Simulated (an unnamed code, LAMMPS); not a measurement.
**Liquid mixture of methyl acetate and ethanol at 300 K (83 atoms): cost and accuracy of settings**

Aim: see how far forces, energy, pressure and gap of liquid mixture of methyl acetate and ethanol at 300 K (83 atoms) move when the settings change, and what each change costs. A setting counts as converged where the r.m.s. difference of forces stays under 1 % of the r.m.s. force.

Main program and level: unnamed code; Kohn-Sham DFT, PBE+D4, PAW (set soft_2), plane waves.

### 1. The structure

The cell holds 83 atoms: 19 C, 10 O and 54 H. Cell: a = 9.681 Å, b = 9.681 Å, c = 9.681 Å, α = 90.0°, β = 90.0°, γ = 90.0°. 1 methyl acetate, 8 ethanol placed at random, at 0.81 g/cm³; overlaps pushed apart, then 10 ps at 450 K with MMFF94 bonds, angles, torsions, charges and radii (Halgren, J. Comput. Chem. 17, 490 (1996)) in harmonic and 12-6 forms. Snapshot after 20 ps at 300 K and fixed volume.

Limits known from the start: The network of contacts between molecules at the start is that of the classical potential that made the cell, and needn't be the one that DFT or experiment would give. The density was typed from a rule of thumb and may lie off the real one at this temperature. The Brillouin zone is sampled at Γ only, in a cell whose shortest periodic width is 10 Å.

### 2. Making the structure

A classical potential supplies the starting structure, since it reaches far longer times than DFT.

This step: classical MD, MMFF94 bonds, angles, torsions, charges and radii (Halgren, J. Comput. Chem. 17, 490 (1996)) in harmonic and 12-6 forms (LAMMPS 22 Jul 2025 - Update 4).

Input file in.lmp:

```
# liquid mixture of methyl acetate and ethanol
units real
atom_style full
boundary p p p
bond_style harmonic
angle_style harmonic
dihedral_style opls
improper_style harmonic
special_bonds lj 0 0 0.5 coul 0 0 0.75
read_data data.lmp
neigh_modify delay 0 every 1 check yes one 4000
comm_modify cutoff 12.0
timestep 0.5
thermo_style custom step time temp pe press density
thermo_modify norm yes
# push overlapping molecules apart
pair_style soft 2.6
pair_coeff * * 0.0
variable a equal ramp(1,60)
fix ad all adapt 1 pair soft a * * v_a
velocity all create 450 200369 mom yes dist gaussian
fix lim all nve/limit 0.03
fix lan all langevin 450 450 50 200370 zero yes
thermo 1000
run 3000 post no
unfix ad
pair_style lj/cut/coul/long 8.7
pair_modify mix arithmetic tail yes
pair_coeff 1 1 0.0678 3.3680   # C
pair_coeff 2 2 0.0678 3.4070   # C
pair_coeff 3 3 0.0763 2.9870   # O
pair_coeff 4 4 0.0763 3.0430   # O
pair_coeff 5 5 0.0216 2.5400   # H
pair_coeff 6 6 0.0100 1.2000   # H
# [... 18 lines left out ...]
compute msd all msd com yes
thermo 5000
fix md all nvt temp 300 300 100
run 20000 post no
print "== T300: mean square displacement over the hold $(c_msd[4]:%.2f) A^2"
unfix md
uncompute msd
write_dump all custom T300.dump id type xs ys zs modify sort id
```

The run is started by

```bash
$ lmp -in in.lmp -log none -nocite
```

Numbers of over 12 decimals in the logs are rounded to 6 here.

What it wrote:

```text
LAMMPS (22 Jul 2025 - Update 4)
Reading data file ...
  orthogonal box = (0 0 0) to (9.68134 9.68134 9.68134)
  83 atoms
  orthogonal box = (0 0 0) to (9.68134 9.68134 9.68134)
  74 bonds
  120 angles
  107 dihedrals
  1 impropers
WARNING: Bond/angle/dihedral extent > half of periodic box length
   Step          Time           Temp          PotEng         Press         Density
         0   0              450           -0.0261317      4808.6287      0.80999897
      1000   500            453.87372      1.2138297      30115.841      0.80999897
      2000   1000           489.18796      1.1387198      17092.96       0.80999897
[... 46 lines left out ...]
WARNING: Bond/angle/dihedral extent > half of periodic box length
   Step          Time           Temp          PotEng         Press         Density
[... 2 lines left out ...]
     25000   24000          292.55039     -0.43787174    -6862.5635      0.80999897
     30000   29000          295.07402     -0.5947558      7697.2007      0.80999897
     35000   34000          337.7756      -0.62573499    -5968.9108      0.80999897
     37000   36000          314.38111     -0.47830787     2921.2318      0.80999897
WARNING: Bond/angle/dihedral extent > half of periodic box length
== T300: mean square displacement over the hold 21.71 A^2
```

The input also reads data.lmp (atoms, bonds and types; not printed here).

### 3. Plane-wave single point

This run is the reference for what follows, at a cutoff of 420 eV.

Input file input.yaml:

```yaml
crystal:
  lattice:
    - [9.68134, 0.0, 0.0]
    - [0.0, 9.68134, 0.0]
    - [0.0, 0.0, 9.68134]
  atoms:
    - { symbol: C, position: [0.78189, 0.01867, 0.25549] }
    - { symbol: C, position: [0.74856, 0.93565, 0.37604] }
    - { symbol: O, position: [0.76729, 0.9849, 0.49162] }
    - { symbol: O, position: [0.69092, 0.80638, 0.35047] }
    - { symbol: C, position: [0.6477, 0.75217, 0.48352] }
    - { symbol: H, position: [0.8228, 0.95222, 0.17604] }
    - { symbol: H, position: [0.6903, 0.06206, 0.21816] }
    - { symbol: H, position: [0.85925, 0.10298, 0.27862] }
    - { symbol: H, position: [0.73646, 0.73447, 0.54287] }
    - { symbol: H, position: [0.57864, 0.82234, 0.53604] }
    - { symbol: H, position: [0.60596, 0.65457, 0.47336] }
    - { symbol: C, position: [0.27078, 0.04008, 0.12634] }
    - { symbol: C, position: [0.14855, 0.94503, 0.08578] }
    - { symbol: O, position: [0.19855, 0.84003, 0.0054] }
    - { symbol: H, position: [0.35533, 0.02471, 0.05389] }
    - { symbol: H, position: [0.23952, 0.14635, 0.1351] }
    - { symbol: H, position: [0.30754, 0.00285, 0.23271] }
    - { symbol: H, position: [0.09605, 0.89972, 0.16959] }
    - { symbol: H, position: [0.07495, 0.00295, 0.03156] }
    - { symbol: H, position: [0.25363, 0.89624, 0.94298] }
    - { symbol: C, position: [0.14285, 0.65196, 0.53617] }
    - { symbol: C, position: [0.1494, 0.80408, 0.51303] }
    - { symbol: O, position: [0.2923, 0.83869, 0.52342] }
    - { symbol: H, position: [0.21604, 0.61042, 0.4588] }
    - { symbol: H, position: [0.16106, 0.627, 0.65156] }
    - { symbol: H, position: [0.0383, 0.60799, 0.52271] }
    - { symbol: H, position: [0.11062, 0.84036, 0.41282] }
    - { symbol: H, position: [0.10245, 0.85807, 0.59859] }
    - { symbol: H, position: [0.31191, 0.81756, 0.61406] }
    - { symbol: C, position: [0.59343, 0.68788, 0.01403] }
    - { symbol: C, position: [0.61547, 0.57922, 0.90528] }
    - { symbol: O, position: [0.66283, 0.46247, 0.97481] }
    - { symbol: H, position: [0.57625, 0.7933, 0.96832] }
    - { symbol: H, position: [0.50577, 0.65761, 0.08095] }
    - { symbol: H, position: [0.67092, 0.69671, 0.09055] }
    - { symbol: H, position: [0.52292, 0.54769, 0.84983] }
    - { symbol: H, position: [0.71009, 0.59919, 0.84064] }
    - { symbol: H, position: [0.57195, 0.42774, 0.01114] }
    - { symbol: C, position: [0.87249, 0.35824, 0.4183] }
    - { symbol: C, position: [0.88411, 0.43857, 0.29241] }
    - { symbol: O, position: [0.85515, 0.34259, 0.1879] }
    - { symbol: H, position: [0.89943, 0.42322, 0.50754] }
    - { symbol: H, position: [0.77862, 0.29745, 0.43946] }
    - { symbol: H, position: [0.95051, 0.28534, 0.41176] }
    - { symbol: H, position: [0.80934, 0.51631, 0.29524] }
    - { symbol: H, position: [0.97908, 0.49065, 0.27415] }
    - { symbol: H, position: [0.79612, 0.39276, 0.11812] }
    - { symbol: C, position: [0.84142, 0.05768, 0.84488] }
    - { symbol: C, position: [0.71342, 0.14947, 0.80083] }
    - { symbol: O, position: [0.62504, 0.06691, 0.71802] }
    - { symbol: H, position: [0.92087, 0.10567, 0.90388] }
    - { symbol: H, position: [0.8034, 0.9631, 0.90044] }
    - { symbol: H, position: [0.90814, 0.02181, 0.75329] }
    - { symbol: H, position: [0.64707, 0.18942, 0.88537] }
    - { symbol: H, position: [0.74782, 0.24762, 0.74948] }
    - { symbol: H, position: [0.68332, 0.02914, 0.64112] }
    - { symbol: C, position: [0.08901, 0.41086, 0.90442] }
    - { symbol: C, position: [0.09624, 0.55228, 0.97282] }
    - { symbol: O, position: [0.21896, 0.57238, 0.04403] }
    - { symbol: H, position: [0.10921, 0.32411, 0.96878] }
    - { symbol: H, position: [0.98699, 0.39895, 0.85901] }
    - { symbol: H, position: [0.17048, 0.42202, 0.82687] }
    - { symbol: H, position: [0.0804, 0.63392, 0.8958] }
    - { symbol: H, position: [0.01018, 0.57265, 0.0449] }
    - { symbol: H, position: [0.22913, 0.66915, 0.03058] }
    - { symbol: C, position: [0.30498, 0.16675, 0.64344] }
    - { symbol: C, position: [0.26471, 0.09318, 0.77468] }
    - { symbol: O, position: [0.36336, 0.99105, 0.80897] }
    - { symbol: H, position: [0.37893, 0.25429, 0.66086] }
    - { symbol: H, position: [0.34752, 0.09699, 0.5645] }
    - { symbol: H, position: [0.2131, 0.21779, 0.59789] }
    - { symbol: H, position: [0.26667, 0.17942, 0.85036] }
    - { symbol: H, position: [0.1597, 0.04923, 0.76546] }
    - { symbol: H, position: [0.44852, 0.04487, 0.79619] }
    - { symbol: C, position: [0.35091, 0.36998, 0.28265] }
    - { symbol: C, position: [0.47356, 0.36208, 0.18469] }
    - { symbol: O, position: [0.40971, 0.38668, 0.04948] }
    - { symbol: H, position: [0.34328, 0.47574, 0.32478] }
    - { symbol: H, position: [0.25816, 0.35041, 0.2227] }
    - { symbol: H, position: [0.36918, 0.30393, 0.37422] }
    - { symbol: H, position: [0.54612, 0.4414, 0.21187] }
    - { symbol: H, position: [0.53297, 0.26606, 0.17312] }
    - { symbol: H, position: [0.31895, 0.43801, 0.06703] }
kpoints:
  mp_grid: { grid: [1, 1, 1] }
hamiltonian:
  xc: pbe
  dispersion: d4
scf:
  occupations: { method: fermi_dirac, width: 0.05 }
output:
  forces: true
  stress: true
  populations: true
  dos:
    method: { smearing: { sigma: 0.1 } }
    de: 0.1
    projected: { site_lists: { C: [C], H: [H], O: [O] } }
  eigenvalues: true
  write_density: true
  write_potential: true
  volumetric_format: npy
```

The run is started by

```bash
$ dft run input.yaml --threads 4 --pin off --max-ram 8192MiB --backend cpu --events-out ev --progress --plain --runs-dir out
```

What it wrote:

```text
Engine: dft, aarch64-unknown-linux-gnu
Pseudopotentials: kind: paw
Pseudopotential: C, paw, valence charge 4, recommended cutoff 420 eV (normal), C.paw
Pseudopotential: O, paw, valence charge 6, recommended cutoff 420 eV (normal), O.paw
Pseudopotential: H, paw, valence charge 1, recommended cutoff 420 eV (normal), H.paw
[... 5 lines on functional and potentials left out ...]
Crystal: 83 atoms, lattice volume = 907.416 Å³
Basis set: ecut = 420 eV, 17773 PW (Γ), exchange–correlation on 144×144×144 points (8 copies of the dense FFT grid, shifted against one another)
Bands: 178, of which v1, the nominal top of the filled ones, is band 95 counted from 1 (94 counted from 0)
Symmetry: 1 space group operations
Space group: P1 (ITA 1), of the structure as read, at distance tolerance 9.7e-5 Å
k-points: 1
[... 7 lines on functional and potentials left out ...]
Initial density: superposition of atomic densities (neutral atoms: chi_scale 0, normalization atom), corrected by the library's trained network
Initial wavefunctions: pseudopotential atomic-orbital guess
Functional: x = pbe(κ = 0.804, μ = 0.219515), c = pbe(β = 0.066725)
SCF iter   1: F=—  HF=-11305.708926 eV  |F-HF|=—  |Δ(HF+E_count)|=         —  Δρ=4.60e-3  dr2=2.63e-1  ethr=1.77e-3  ⟨swp⟩=6.0  Hψ=839  notcnv=0  defer=29
preconditioner: auto → Resta (q_TF=auto, 2.102 Å⁻¹)  ε∞=2.2  [insulator: Δε(μ)=4.671 eV  Ē_g=15.251 eV  σ=0.050 eV  W_gap=1.00  n_scr=146 (ndim 8)  ℏωp=16.4 eV  f_vac=0.296  D(μ)=0.00/eV (n_scr^D=0)  ε∞_Penn≈2.2]
SCF iter   2: F=—  HF=-11305.655255 eV  |F-HF|=—  |Δ(HF+E_count)|=   5.37e-2  Δρ=2.17e-3  dr2=5.31e-2  ethr=1.38e-4  ⟨swp⟩=3.0  Hψ=304  notcnv=0  defer=79
SCF iter   3: F=—  HF=-11305.654294 eV  |F-HF|=—  |Δ(HF+E_count)|=   9.61e-4  Δρ=1.09e-3  dr2=1.40e-2  ethr=2.79e-5  ⟨swp⟩=2.0  Hψ=198  notcnv=0  defer=79
SCF iter   4: F=—  HF=-11305.653263 eV  |F-HF|=—  |Δ(HF+E_count)|=   1.03e-3  Δρ=6.11e-4  dr2=3.62e-3  ethr=7.34e-6  ⟨swp⟩=2.0  Hψ=198  notcnv=0  defer=79
SCF iter   5: F=—  HF=-11305.652748 eV  |F-HF|=—  |Δ(HF+E_count)|=   5.15e-4  Δρ=2.20e-4  dr2=4.76e-4  ethr=1.91e-6  ⟨swp⟩=2.0  Hψ=303  notcnv=0  defer=79
SCF iter   6: F=—  HF=-11305.652676 eV  |F-HF|=—  |Δ(HF+E_count)|=   7.21e-5  Δρ=8.69e-5  dr2=6.52e-5  ethr=2.51e-7  ⟨swp⟩=2.0  Hψ=193  notcnv=0  defer=79
SCF iter   7: F=—  HF=-11305.653375 eV  |F-HF|=—  |Δ(HF+E_count)|=   6.98e-4  Δρ=2.39e-5  dr2=5.05e-6  ethr=3.43e-8  ⟨swp⟩=2.0  Hψ=194  notcnv=0  defer=79
SCF iter   8: F=—  HF=-11305.653375 eV  |F-HF|=—  |Δ(HF+E_count)|=   6.61e-7  Δρ=1.21e-5  dr2=1.12e-6  ethr=2.66e-9  ⟨swp⟩=2.0  Hψ=194  notcnv=0  defer=79
SCF iter   9: F=-11305.653375 eV  HF=-11305.653375 eV  |F-HF|=8.02e-10  |Δ(HF+E_count)|=   8.70e-8  Δρ=3.22e-6  dr2=8.91e-8  ethr=5.26e-11  ⟨swp⟩=20.0  Hψ=1730  notcnv=0
SCF 1 converged in 9 iterations: F = -11305.653375 eV  dr2 = 8.91e-8
  greatest PAW one-centre occupation: 0.875 electrons in one spin orbital (limit 2), on the O atom at site 2 (counted from 0), in its partial waves of l = 0
WARN: The input density's exchange-correlation potential varies sharply where the density is thin. Do not read a vacuum level from v_tot or v_xc, or from such a field of the output density. On a cell that repeats whose density bears no net charge and no dipole along the vacuum's axis use v_es (v_loc + v_h of the components); [...]
SCF converged after 9 iterations
Free energy (F): -11305.653375 eV
Harris-Foulkes:  -11305.653375 eV  (|F-HF|=8.02e-10)
Internal energy: -11305.653375 eV  (E = F + TS)
E sigma→0 (E₀):  -11305.653375 eV
Fermi energy:    0.250731 eV
--- Per-component energies (eV) ---
  E_band       = -1661.766369
  E_kinetic    = 4257.820919
  E_local      = -14903.669363  (includes V_loc(G=0)·N_el)
  E_nonlocal   = 1091.686474
  E_hartree    = 5561.572298
  E_xc         = -2138.303756
  E_vxc        = -2699.305682  (∫ρ·V_xc dr)
  E_paw        = -3504.729714  (= ΣΔE_a)
  E_vpaw       = -531.393242  (= ΣTr[D̂ρ^β])
  E_aug_tail   = -0.048820  (compensation charges beyond the density's cutoff)
  E_ewald      = -1667.182816
  E_disp       = -2.798597  (pairwise vdW)
  E_smearing   = -0.000000  (= −TS)
  E_closure    = -0.000000  (closes the sum)
  Σ components = -11305.653375   (vs F -11305.653375, Δ=0.00e0)
--- Forces (eV/Å), atoms counted from 1 ---
  atom   1  C      2.35990124    -0.02800813    -0.24717319
  atom   2  C     -0.13277682    -0.07406012     0.81934893
  atom   3  O     -0.18725460    -0.78855396    -0.08263338
  atom   4  O      0.32081478     1.52572152     1.02826199
  atom   5  C      0.19978979     1.05006226    -0.48426987
  atom   6  H      0.18445181    -0.25507086    -0.71539069
  atom   7  H     -1.57550284     0.93320063    -0.78601048
  atom   8  H     -0.91938974    -0.82048878    -0.12597421
  atom   9  H      1.52618261     0.09913245     1.22689888
  atom  10  H     -0.34922839     0.21041567     0.11595825
  atom  11  H     -1.37536955    -2.00502047    -0.89903897
  atom  12  C     -0.31144229    -1.48746860     2.30858986
  atom  13  C      1.26566664     1.40372350     1.10917589
  atom  14  O      0.57583760    -1.13770062    -1.52357015
[...]
atom  82  H     -0.34891431    -0.25062149     0.40686876
  atom  83  H      1.54958523     0.08354288    -0.65012216
  max |Σ_I F_I| component: 3.68e-4 eV/Å
--- Stress (GPa, compression-positive) ---
        1.610678      -0.351411       0.590539
       -0.351410       2.469171      -0.249947
        0.590539      -0.249946       3.193889
  P = ⅓ Tr σ = 2.4246 GPa (24.246 kbar)
--- Band table (eV) ---
  k-point 0: bands = ["-23.8599", "-22.5720", "-22.1141", "-21.8738", [... 162 levels ...], "9.8528", "9.9105", "9.9477", "9.9860", "10.0907", "10.1841", "10.2275", "10.2540", "10.3301", "10.4367", "10.5232", "10.5954"]
--- Löwdin populations: 83 sites ---
  site symbol       q [e]
     0      C      4.4902
     1      C      3.4186
     2      O      6.4006
[...]
82      H      0.6305
  spilling = 0.014024 (of n_electrons = 190.000000)
```

Run time: 24 s. Hardware: 4 threads of Arm Neoverse N1, shared host; peak memory 0.87 GiB.

In the SCF lines HF is the Harris–Foulkes energy and dr2 the Hartree energy of the density residual, in eV; the loop may stop once dr2 is under the threshold and the program's other checks hold. Hψ counts applications of the Hamiltonian.

The program notes that the exchange-correlation potential is rough where the density is thin.

Numbers from this run:

```yaml
free_energy: -11305.6534 eV
free_energy_per_atom: -136.2127 eV/atom
scf_cycles: 9
pressure: 2.425 GPa
r_m_s_force_component: 0.8797 eV/Å
longest_force: 3.155 eV/Å
fermi_energy: 0.2507 eV
spacing_of_highest_filled_and_lowest_empty_level: 4.184 eV
spilling_of_the_projection: 0.01402
```

The r.m.s. force component of 0.88 eV/Å and the pressure of 2.4 GPa set the scale for the differences below.

### 4. Support functions low

The cell is solved in localised support functions.

This step: Kohn-Sham DFT, PBE+D4, PAW (set soft_2), localised support functions (low) (unnamed code).

input.yaml, the sections that differ from step 3:

```yaml
scf:
  occupations: { method: fermi_dirac, width: 0.05 }
  eigensolver: { kind: { support_functions: { accuracy: low } } }
  max_iter: 150
output:
  forces: true
  stress: true
  populations: true
  dos:
    method: { smearing: { sigma: 0.08 } }
    de: 0.1
    projected: { site_lists: { C: [C], H: [H], O: [O] } }
  eigenvalues: true
# crystal, kpoints, hamiltonian: as in step 3
```

What it wrote:

```text
Warning: scf.eigensolver.kind.support_functions: disabling space-group detection — the functions' gradient is summed over unrotated k-points, so no spatial operation reduces the k-mesh or symmetrises the density; time reversal is kept, so that k and −k are solved as one point where they differ and the mesh holds both, and exact exchange and, on two spinor components, a DFT+U term hold to it where the run has them: [...]
settings of this run that can trade accuracy for cost: scf.eigensolver.kind.support_functions; scf.eigensolver.kind.support_functions.accuracy: low [...]
[...]
Crystal: 83 atoms, lattice volume = 907.416 Å³
Basis set: ecut = 420 eV, 17773 PW (Γ), exchange–correlation on 144×144×144 points (8 copies of the dense FFT grid, shifted against one another)
Bands: 114, of which v1, the nominal top of the filled ones, is band 95 counted from 1 (94 counted from 0)
Symmetry: 1 space group operations
k-points: 1
[...]
SCF iter   1: F=—  HF=-11337.594796 eV  |F-HF|=—  |Δ(HF+E_count)|=         —  Δρ=1.10e-1  dr2=1.25e2  ethr=1.00e-1
[...]
SCF iter  11: F=—  HF=-11305.986262 eV  |F-HF|=—  |Δ(HF+E_count)|=   1.23e-3  Δρ=4.91e-5  dr2=2.43e-5  ethr=5.27e-8  κ⁻¹=2.1e-5(r=7)
SCF iter  12: F=-11305.986609 eV  HF=-11305.986610 eV  |F-HF|=9.48e-7  |Δ(HF+E_count)|=   3.48e-4  Δρ=1.42e-5  dr2=3.04e-6  ethr=1.28e-8
SCF 1 converged in 12 iterations: F = -11305.989979 eV  dr2 = 3.04e-6
[...]
output.dos: on the support functions the solved levels are converged up to 4.432 eV from the Fermi level, so that the curves end at 3.893 eV, below the run's highest bands: a larger scf.n_extra_bands or scf.max_iter (beside forces or a stress its default or more) can extend them
SCF converged after 12 iterations
Stability not checked: this state was not tested for a lower state beside it, because the mixer in use, unlike msr1, does not test its closes by its own steps (another_mixer; see scf.mixing.algorithm and scf.lower_state_search)
Free energy (F): -11305.989979 eV
[...]
Internal energy: -11305.989979 eV  (E = F + TS)
E sigma→0 (E₀):  -11305.989979 eV
Fermi energy:    0.250328 eV
[...]
Σ components = -11305.989979   (vs F -11305.989979, Δ=0.00e0)
--- Forces (eV/Å), atoms counted from 1 ---
  atom   1  C      2.36088985    -0.02268803    -0.25658042
  atom   2  C     -0.13276792    -0.07302358     0.83030563
  atom   3  O     -0.19060016    -0.79212640    -0.09060789
  atom   4  O      0.32165109     1.52619309     1.02793771
[...]
atom  83  H      1.56363555     0.07760837    -0.65415394
  max |Σ_I F_I| component: 2.54e-3 eV/Å
--- Stress (GPa, compression-positive) ---
        1.562977      -0.351549       0.593155
       -0.351550       2.430583      -0.247004
        0.593156      -0.247001       3.152735
  P = ⅓ Tr σ = 2.3821 GPa (23.821 kbar)
--- Band table (eV) ---
[...]
--- Löwdin populations: 83 sites ---
  site symbol       q [e]
     0      C      4.4899
     1      C      3.4188
     2      O      6.4005
[...]
82      H      0.6306
  spilling = 0.014031 (of n_electrons = 190.000000)
[...]
```

Elapsed: 2.6 min, on 4 threads; peak memory 1.6 GiB; 7.7 min of CPU time.

The program notes that the band table was not solved further than the SCF left it and it switched symmetry off.

Keys that differ from the reference: support_functions.accuracy = "low" and scf.max_iter = 150.

Forces differ from the reference by 8.2 meV/Å r.m.s., 0.93 % of their size, within a tolerance of 1 %; the energy by -4.1 meV/atom and the pressure by -0.043 GPa. It took 2.6 min and 12 cycles; the reference's time can't be set against it, since the two runs asked for unlike analyses.

(Continued in part 2 of 3.)

[Logs are printed without paths, hosts, clocks, repeated set-up lines and the standing remarks that a program may print on its own settings, such as how far it seeks lower states.]

[Hosts, paths, dates, database ids (printed as entryN), source tags and the programs' standing remarks are cut or masked in the printed files.]

[The MMFF94 radii named for the starting cell were scaled by 0.96; in molecules described by MMFF94, hydrogen bound to N, O or S took a small fixed 12-6 site in their place.]
